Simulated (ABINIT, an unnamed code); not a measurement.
# A GW chain in ABINIT: BeTe (F-43m), part 2 of 3

Aim: the G0W0 gap of BeTe (F-43m) on LDA, step by step.

ABINIT 10.8.3.22 (patched build); LDA and many-body steps on it, plane waves. Known limits of the many-body steps: not at the basis limit; exchange with frozen shells missing; no spin-orbit coupling; coarse k mesh.

So far. Step 2 (Ground state): The gap is indirect, with the least direct gap 1.83 eV higher.

The database entry behind the starting cell differs from later determinations by our own check (an axis about 1.5 % short against later determinations), so it need not match the best structure at ambient conditions.

## 3. Bands along the symmetry lines

Level of this step: DFT, LDA, plane waves, norm-conserving pseudopotentials (ABINIT).

Levels along a band path, at the cheap level, show where the edges lie and whether the meshes to come will hold them.

run.abi reads:

```
acell 3*1.0 Angstrom
rprim 
  0.000000000000 2.770000000000 2.770000000000
  2.770000000000 0.000000000000 2.770000000000
  2.770000000000 2.770000000000 -0.000000000000
ntypat 2
znucl 4 52
natom 2
typat 1 2
xred 
  0.000000000000 0.000000000000 0.000000000000
  0.250000000000 0.250000000000 0.250000000000
pp_dirpath "pseudos"
pseudos "Be.upf, Te.upf"
ecut 38
iscf -2
irdden 1
kptopt 0
nkpt 50
kpt 
  0.00000000 0.00000000 0.00000000
  -0.06250000 -0.06250000 0.00000000
  -0.12500000 -0.12500000 0.00000000
  -0.18750000 -0.18750000 0.00000000
  -0.25000000 -0.25000000 0.00000000
  -0.31250000 -0.31250000 0.00000000
  -0.37500000 -0.37500000 0.00000000
  -0.43750000 -0.43750000 0.00000000
  -0.50000000 -0.50000000 0.00000000
  -0.48437500 -0.48437500 0.03125000
  -0.46875000 -0.46875000 0.06250000
  -0.45312500 -0.45312500 0.09375000
  -0.43750000 -0.43750000 0.12500000
  -0.42187500 -0.42187500 0.15625000
  -0.40625000 -0.40625000 0.18750000
  -0.39062500 -0.39062500 0.21875000
  -0.37500000 -0.37500000 0.25000000
  -0.37500000 0.00000000 0.37500000
  -0.32812500 0.00000000 0.32812500
  -0.28125000 0.00000000 0.28125000
  -0.23437500 0.00000000 0.23437500
  -0.18750000 0.00000000 0.18750000
  -0.14062500 0.00000000 0.14062500
  -0.09375000 0.00000000 0.09375000
  -0.04687500 0.00000000 0.04687500
  0.00000000 0.00000000 0.00000000
  0.00000000 0.00000000 0.06250000
  0.00000000 0.00000000 0.12500000
  0.00000000 0.00000000 0.18750000
  0.00000000 0.00000000 0.25000000
  0.00000000 0.00000000 0.31250000
  0.00000000 0.00000000 0.37500000
  0.00000000 0.00000000 0.43750000
  -0.00000000 -0.00000000 0.50000000
  -0.06250000 -0.03125000 0.46875000
  -0.12500000 -0.06250000 0.43750000
  -0.18750000 -0.09375000 0.40625000
  -0.25000000 -0.12500000 0.37500000
  -0.31250000 -0.15625000 0.34375000
  -0.37500000 -0.18750000 0.31250000
  -0.43750000 -0.21875000 0.28125000
  -0.50000000 -0.25000000 0.25000000
  -0.50000000 -0.28125000 0.21875000
  -0.50000000 -0.31250000 0.18750000
  -0.50000000 -0.34375000 0.15625000
  -0.50000000 -0.37500000 0.12500000
  -0.50000000 -0.40625000 0.09375000
  -0.50000000 -0.43750000 0.06250000
  -0.50000000 -0.46875000 0.03125000
  -0.50000000 -0.50000000 0.00000000
istwfk *1
nband 17
nbdbuf 2
tolwfr 1e-08
nstep 40
prtwf 0
prtvol 0
indata_prefix "in"
outdata_prefix "out"
tmpdata_prefix "tmp"
```

Started as:

```
abinit run.abi > log
```

Numbers of over 12 decimals in the logs are rounded to 6 here.

The log of the run:

```text
.Version 10.8.3.22 of ABINIT. v10.8.2 released Aug 2026.

 Symmetries : space group F-4 3 m (#216); Bravais cF (face-center cubic)
[... echo of the input left out ...]
== DATASET  1 ==================================================================
-   mpi_nproc: 1, omp_nthreads: -1 (-1 if OMP is not activated)

--- !DatasetInfo
iteration_state: {dtset: 1, }
dimensions: {natom: 2, nkpt: 50, mband: 17, nsppol: 1, nspinor: 1, nspden: 1, mpw: 3250, }
cutoff_energies: {ecut:  38.0, pawecutdg:  -1.0, }
electrons: {nelect:   2.00000000E+01, charge:   0.00000000E+00, occopt:   1.00000000E+00, tsmear:   1.00000000E-02, }

 Real(R)+Recip(G) space primitive vectors, cartesian coordinates (Bohr,Bohr^-1):
 R(1)=  0.0000000  5.2345414  5.2345414  G(1)= -0.0955194  0.0955194  0.0955194
 R(2)=  5.2345414  0.0000000  5.2345414  G(2)=  0.0955194 -0.0955194  0.0955194
 R(3)=  5.2345414  5.2345414  0.0000000  G(3)=  0.0955194  0.0955194 -0.0955194
 Unit cell volume ucvol=  2.8685730E+02 bohr^3
 Angles (23,13,12)=  6.00000000E+01  6.00000000E+01  6.00000000E+01 degrees

 getcut: wavevector=  0.0000  0.0000  0.0000  ngfft=  45  45  45
         ecut(hartree)=     38.000   => boxcut(ratio)=   2.14191

--- Pseudopotential description ------------------------------------------------
- Be Generated using ONCVPSP code by D. R. Hamann
-  4.00000   4.00000  180309                  znucl, zion, pspdat
12 -1012 1 -1 1358                            pspcod,pspxc,lmax,lloc,mmax
     nproj     2     2     0
  pspatm : epsatm=    2.74190561
         --- l  ekb(1:nproj) -->
             0   -6.571987   -2.339039
             1   -2.528806   -0.553493
 pspatm: atomic psp has been read  and splines computed

- Te Generated using ONCVPSP code by D. R. Hamann
- 52.00000  16.00000  180309                  znucl, zion, pspdat
12 -1012 2 -1 1278                            pspcod,pspxc,lmax,lloc,mmax
     nproj     2     2     2
  pspatm : epsatm=   36.15519577
         --- l  ekb(1:nproj) -->
             0    6.378114    0.800275
[...]
pspatm: atomic psp has been read  and splines computed

--------------------------------------------------------------------------------

================================================================================
 prteigrs : about to open file out_EIG
 Non-SCF case, kpt    1 (  0.00000  0.00000  0.00000), residuals and eigenvalues=
  3.05E-09  8.54E-10  2.82E-09  3.42E-09  1.83E-09  6.73E-09  4.49E-09  1.34E-09
  3.97E-09  9.45E-09  1.25E-09  2.16E-09  4.61E-09  3.20E-09  2.07E-09  1.33E-06
  6.03E-06
 -3.4624E+00 -1.1684E+00 -1.1684E+00 -1.1684E+00 -1.1678E+00 -1.1678E+00
 -3.0130E-01  1.6453E-01  1.6453E-01  1.6453E-01  2.9684E-01  2.9684E-01
  2.9684E-01  3.1389E-01  4.7521E-01  5.5642E-01  5.5644E-01
 Non-SCF case, kpt    2 ( -0.06250 -0.06250  0.00000), residuals and eigenvalues=
[...]
Non-SCF case, kpt    3 ( -0.12500 -0.12500  0.00000), residuals and eigenvalues=
[...]
1.69E-04
[...]
3.3459E-01  3.5196E-01  4.6561E-01  5.0835E-01  5.6642E-01
[...]
Non-SCF case, kpt   49 ( -0.50000 -0.46875  0.03125), residuals and eigenvalues=
[...]
5.2927E-01  5.2953E-01  5.9539E-01  6.4913E-01  6.7390E-01
 Non-SCF case, kpt   50 ( -0.50000 -0.50000  0.00000), residuals and eigenvalues=
[...]
-3.4624E+00 -1.1685E+00 -1.1681E+00 -1.1681E+00 -1.1679E+00 -1.1677E+00
 -2.2902E-01 -3.1177E-02  6.1010E-02  6.1010E-02  2.2975E-01  2.6117E-01
  5.3267E-01  5.3267E-01  5.9817E-01  6.5948E-01  6.7935E-01

--- !ResultsGS
iteration_state: {dtset: 1, }
comment   : Summary of ground state results
lattice_vectors:
- [  0.0000000,   5.2345414,   5.2345414, ]
- [  5.2345414,   0.0000000,   5.2345414, ]
- [  5.2345414,   5.2345414,  -0.0000000, ]
lattice_lengths: [   7.40276,    7.40276,    7.40276, ]
lattice_angles: [ 60.000,  60.000,  60.000, ] # degrees, (23, 13, 12)
lattice_volume:   2.8685730E+02
convergence: {deltae:  0.000E+00, res2:  0.000E+00, residm:  9.999E-09, diffor:  0.000E+00, }
etotal    :  -1.18488132E+02
entropy   :   0.00000000E+00
fermie    :   1.64525466E-01
cartesian_stress_tensor: null
pressure_GPa: null
xred      :
- [  0.0000E+00,   0.0000E+00,   0.0000E+00, Be]
- [  2.5000E-01,   2.5000E-01,   2.5000E-01, Te]
cartesian_forces: null
force_length_stats: {min: null, max: null, mean: null, }

 Integrated electronic density in atomic spheres:
 ------------------------------------------------
 Atom  Sphere_radius  Integrated_density
[...]
================================================================================

 ----iterations are completed or convergence reached----

 Mean square residual over all n,k,spin=   43.780E-10; max=  99.994E-10
 reduced coordinates (array xred) for    2 atoms
       0.000000000000      0.000000000000      0.000000000000
       0.250000000000      0.250000000000      0.250000000000

 cartesian coordinates (angstrom) at end:
    1      0.000000     0.000000     0.000000
    2      1.385000     1.385000     1.385000
 length scales=  1.889726125908  1.889726125908  1.889726125908 bohr
              =  1.000000000000  1.000000000000  1.000000000000 angstroms
 prteigrs : about to open file out_EIG
 Eigenvalues (hartree) for nkpt=  50  k points:
 kpt#   1, nband= 17, wtk=  1.00000, kpt=  0.0000  0.0000  0.0000 (reduced coord)
[...]
kpt#   2, nband= 17, wtk=  1.00000, kpt= -0.0625 -0.0625  0.0000 (reduced coord)
[...]
kpt#   3, nband= 17, wtk=  1.00000, kpt= -0.1250 -0.1250  0.0000 (reduced coord)
[...]
kpt#  49, nband= 17, wtk=  1.00000, kpt= -0.5000 -0.4687  0.0313 (reduced coord)
[...]
0.67390
 kpt#  50, nband= 17, wtk=  1.00000, kpt= -0.5000 -0.5000  0.0000 (reduced coord)
  -3.46241   -1.16847   -1.16810   -1.16810   -1.16790   -1.16769   -0.22902   -0.03118
   0.06101    0.06101    0.22975    0.26117    0.53267    0.53267    0.59817    0.65948
   0.67935

== END DATASET(S) ==============================================================
================================================================================

 -outvars: echo values of variables after computation  --------
            nband          17
             nkpt          50
          spgroup         216
 [... the other variables as echoed above ...]

 Calculation completed.
```

This step gave:

* gap: 1.775 eV
* k of the valence top: 0, 0, 0
* k of the conduction bottom: -0.5, -0.5, 0
* least direct gap: 3.600 eV

The gap is 1.775 eV, as in the run before at this level.

Electronic bands along the path, in eV, zero at the top of the highest filled band:

| point | band 7 | band 8 | band 9 | band 10 | band 11 | band 12 | band 13 | band 14 |
| --- | --- | --- | --- | --- | --- | --- | --- | --- |
| Γ | -12.68 | 0.00 | 0.00 | 0.00 | 3.60 | 3.60 | 3.60 | 4.06 |
| halfway | -11.89 | -2.99 | -1.80 | -1.80 | 2.52 | 4.41 | 6.61 | 6.61 |
| X | -10.71 | -5.33 | -2.82 | -2.82 | 1.77 | 2.63 | 10.02 | 10.02 |
| halfway | -10.70 | -5.22 | -3.36 | -2.70 | 2.15 | 3.31 | 9.38 | 9.47 |
| U | -10.73 | -4.93 | -4.16 | -2.38 | 2.60 | 5.31 | 8.10 | 8.44 |
| jump to K | -10.73 | -4.93 | -4.16 | -2.38 | 2.60 | 5.31 | 8.10 | 8.44 |
| halfway | -11.82 | -3.69 | -2.41 | -0.71 | 4.13 | 4.71 | 5.31 | 6.42 |
| Γ | -12.68 | 0.00 | 0.00 | 0.00 | 3.60 | 3.60 | 3.60 | 4.06 |
| halfway | -12.09 | -3.48 | -0.72 | -0.72 | 3.42 | 4.52 | 4.52 | 7.24 |
| L | -11.23 | -5.83 | -1.20 | -1.20 | 3.21 | 4.59 | 4.59 | 7.77 |
| halfway | -10.98 | -5.38 | -3.05 | -2.04 | 4.17 | 4.47 | 6.86 | 7.94 |
| W | -10.67 | -4.72 | -3.96 | -3.45 | 5.26 | 5.52 | 5.66 | 6.47 |
| halfway | -10.69 | -5.11 | -3.33 | -3.16 | 2.89 | 3.63 | 8.48 | 8.70 |
| X | -10.71 | -5.33 | -2.82 | -2.82 | 1.77 | 2.63 | 10.02 | 10.02 |

The electronic bands as a text plot (rows in eV, shown from -8.0 to 7.8 only):

```
    7.4 |       ++         +++              +++  +     +    +
    6.8 |     ++           +++++                      + +++++
    6.1 |                   +++++++        +         +   + +
    5.5 |    +            +   +++  ++    ++         +    +++
    4.8 |  +++           +      +++  +      ++++++++   +++ ++
    4.2 |++   ++              ++++++++++++++        ++++    +
    3.5 |++++   ++     ++   ++       ++++++++++++++++        ++
    2.8 |    +++  +++++   ++                                 + ++
    2.2 |       +++   ++++                                    ++
    1.5 |          +++                                          +
    0.9 |
    0.2 |*                           ****
   -0.4 | ***                   ******  *****
   -1.1 |  ***                **   **    **  ********
   -1.8 |    ***           ***   ****               ***
   -2.4 |       ***    ****     *          *         * *
   -3.1 |     **   *****      ** **                   * **  *****
   -3.7 |       **      **  **  *           *          ******
   -4.4 |         *       **  **             **
   -5.0 |          ***********                 *       **********
   -5.7 |                                       *******
   -6.4 |
   -7.0 |
   -7.7 |
         Γ           X  U|K            Γ         L        W     X
```

## 4. Empty states on the mesh, 4×4×4 mesh, 34 bands

The sums over transitions need many empty states on a uniform mesh; this step solves for them.

run.abi reads:

```
acell 3*1.0 Angstrom
rprim 
  0.000000000000 2.770000000000 2.770000000000
  2.770000000000 0.000000000000 2.770000000000
  2.770000000000 2.770000000000 -0.000000000000
ntypat 2
znucl 4 52
natom 2
typat 1 2
xred 
  0.000000000000 0.000000000000 0.000000000000
  0.250000000000 0.250000000000 0.250000000000
pp_dirpath "pseudos"
pseudos "Be.upf, Te.upf"
ecut 38
ngkpt 4 4 4
nshiftk 1
shiftk 0 0 0
kptopt 1
chksymbreak 0
iscf -2
irdden 1
istwfk *1
nband 34
nbdbuf 4
tolwfr 1e-09
nstep 60
prtvol 0
indata_prefix "in"
outdata_prefix "out"
tmpdata_prefix "tmp"
```

Started as:

```
abinit run.abi > log
```

The log of the run:

```text
.Version 10.8.3.22 of ABINIT. v10.8.2 released Aug 2026.

 Symmetries : space group F-4 3 m (#216); Bravais cF (face-center cubic)
[... echo of the input left out ...]
== DATASET  1 ==================================================================
-   mpi_nproc: 1, omp_nthreads: -1 (-1 if OMP is not activated)

--- !DatasetInfo
iteration_state: {dtset: 1, }
dimensions: {natom: 2, nkpt: 8, mband: 34, nsppol: 1, nspinor: 1, nspden: 1, mpw: 3250, }
cutoff_energies: {ecut:  38.0, pawecutdg:  -1.0, }
electrons: {nelect:   2.00000000E+01, charge:   0.00000000E+00, occopt:   1.00000000E+00, tsmear:   1.00000000E-02, }

 Real(R)+Recip(G) space primitive vectors, cartesian coordinates (Bohr,Bohr^-1):
 R(1)=  0.0000000  5.2345414  5.2345414  G(1)= -0.0955194  0.0955194  0.0955194
 R(2)=  5.2345414  0.0000000  5.2345414  G(2)=  0.0955194 -0.0955194  0.0955194
 R(3)=  5.2345414  5.2345414  0.0000000  G(3)=  0.0955194  0.0955194 -0.0955194
 Unit cell volume ucvol=  2.8685730E+02 bohr^3
 Angles (23,13,12)=  6.00000000E+01  6.00000000E+01  6.00000000E+01 degrees

 getcut: wavevector=  0.0000  0.0000  0.0000  ngfft=  45  45  45
         ecut(hartree)=     38.000   => boxcut(ratio)=   2.14191

--- Pseudopotential description ------------------------------------------------
- Be Generated using ONCVPSP code by D. R. Hamann
-  4.00000   4.00000  180309                  znucl, zion, pspdat
12 -1012 1 -1 1358                            pspcod,pspxc,lmax,lloc,mmax
     nproj     2     2     0
  pspatm : epsatm=    2.74190561
         --- l  ekb(1:nproj) -->
             0   -6.571987   -2.339039
             1   -2.528806   -0.553493
 pspatm: atomic psp has been read  and splines computed

- Te Generated using ONCVPSP code by D. R. Hamann
- 52.00000  16.00000  180309                  znucl, zion, pspdat
12 -1012 2 -1 1278                            pspcod,pspxc,lmax,lloc,mmax
     nproj     2     2     2
  pspatm : epsatm=   36.15519577
         --- l  ekb(1:nproj) -->
             0    6.378114    0.800275
[...]
pspatm: atomic psp has been read  and splines computed

--------------------------------------------------------------------------------

================================================================================
 prteigrs : about to open file out_EIG
 Non-SCF case, kpt    1 (  0.00000  0.00000  0.00000), residuals and eigenvalues=
  6.57E-10  3.07E-10  5.26E-10  7.32E-10  4.62E-10  7.36E-10  4.20E-10  8.73E-11
  1.68E-10  5.56E-10  2.50E-10  4.64E-10  6.28E-10  3.15E-10  5.06E-10  1.57E-10
  4.02E-10  5.33E-11  1.91E-10  2.99E-10  3.11E-10  2.71E-10  5.17E-10  4.62E-10
[...]
1.75E-07  6.22E-05
 -3.4624E+00 -1.1684E+00 -1.1684E+00 -1.1684E+00 -1.1678E+00 -1.1678E+00
 -3.0130E-01  1.6453E-01  1.6453E-01  1.6453E-01  2.9684E-01  2.9684E-01
  2.9684E-01  3.1389E-01  4.7521E-01  5.5641E-01  5.5641E-01  5.8561E-01
  5.8561E-01  5.8561E-01  7.2372E-01  1.0647E+00  1.0647E+00  1.0647E+00
  1.1424E+00  1.1424E+00  1.1424E+00  1.2205E+00  1.2205E+00  1.2205E+00
  1.2516E+00  1.2516E+00  1.5035E+00  1.5038E+00
 prteigrs : prtvol=0 or 1, do not print more k-points.

--- !ResultsGS
iteration_state: {dtset: 1, }
comment   : Summary of ground state results
lattice_vectors:
- [  0.0000000,   5.2345414,   5.2345414, ]
- [  5.2345414,   0.0000000,   5.2345414, ]
- [  5.2345414,   5.2345414,  -0.0000000, ]
lattice_lengths: [   7.40276,    7.40276,    7.40276, ]
lattice_angles: [ 60.000,  60.000,  60.000, ] # degrees, (23, 13, 12)
lattice_volume:   2.8685730E+02
convergence: {deltae:  0.000E+00, res2:  0.000E+00, residm:  9.986E-10, diffor:  0.000E+00, }
etotal    :  -1.18488132E+02
entropy   :   0.00000000E+00
fermie    :   1.64525466E-01
cartesian_stress_tensor: null
pressure_GPa: null
xred      :
- [  0.0000E+00,   0.0000E+00,   0.0000E+00, Be]
- [  2.5000E-01,   2.5000E-01,   2.5000E-01, Te]
cartesian_forces: null
force_length_stats: {min: null, max: null, mean: null, }

 Integrated electronic density in atomic spheres:
 ------------------------------------------------
 Atom  Sphere_radius  Integrated_density
[...]
================================================================================

 ----iterations are completed or convergence reached----

 Mean square residual over all n,k,spin=   47.984E-11; max=  99.858E-11
 reduced coordinates (array xred) for    2 atoms
       0.000000000000      0.000000000000      0.000000000000
       0.250000000000      0.250000000000      0.250000000000

 cartesian coordinates (angstrom) at end:
    1      0.000000     0.000000     0.000000
    2      1.385000     1.385000     1.385000
 length scales=  1.889726125908  1.889726125908  1.889726125908 bohr
              =  1.000000000000  1.000000000000  1.000000000000 angstroms
 prteigrs : about to open file out_EIG
 Eigenvalues (hartree) for nkpt=   8  k points:
 kpt#   1, nband= 34, wtk=  0.01563, kpt=  0.0000  0.0000  0.0000 (reduced coord)
[...]
0.55641    0.58561    0.58561    0.58561    0.72372    1.06470    1.06470    1.06470
   1.14236    1.14236    1.14236    1.22050    1.22050    1.22050    1.25161    1.25161
   1.50353    1.50385
 prteigrs : prtvol=0 or 1, do not print more k-points.

== END DATASET(S) ==============================================================
================================================================================

 -outvars: echo values of variables after computation  --------
            nband          34
             nkpt           8
          spgroup         216
 [... the other variables as echoed above ...]

 Calculation completed.
```

This step gave:

```
gap                                                           : 1.775 eV
k of the valence top                                          : 0, 0, 0
k of the conduction bottom                                    : 0.5, 0.5, 0
least direct gap                                              : 3.600 eV
k points computed                                             : 8
lowest point of the top converged band, above the valence top : 27.35 eV
```

On this mesh the gap is 1.775 eV.

(Part 2 of 3 ends here.)

[Paths, hosts, dates, memory and timing lines, banners, echoed tables and standing remarks are left out of the program output.]

[Logs are printed without paths, hosts, clocks, repeated set-up lines and the standing remarks that a program may print on its own settings, such as how far it seeks lower states.]

[Runs of the session that timed out or met a known fault of the program may be left out.]

[Hosts, paths, dates, database ids (printed as entryN), source tags and the programs' standing remarks are cut or masked in the printed files.]

[G0W0 gaps are taken among the corrected bands and points alone; a level outside them can change the order at an edge.]

[Where the unnamed code stands beside ABINIT at settings called matched, ABINIT's density can come from a denser mesh and the files from another edition; pairs whose starting gaps differed by over 0.03 eV were left out, so agreement reads better than it is.]
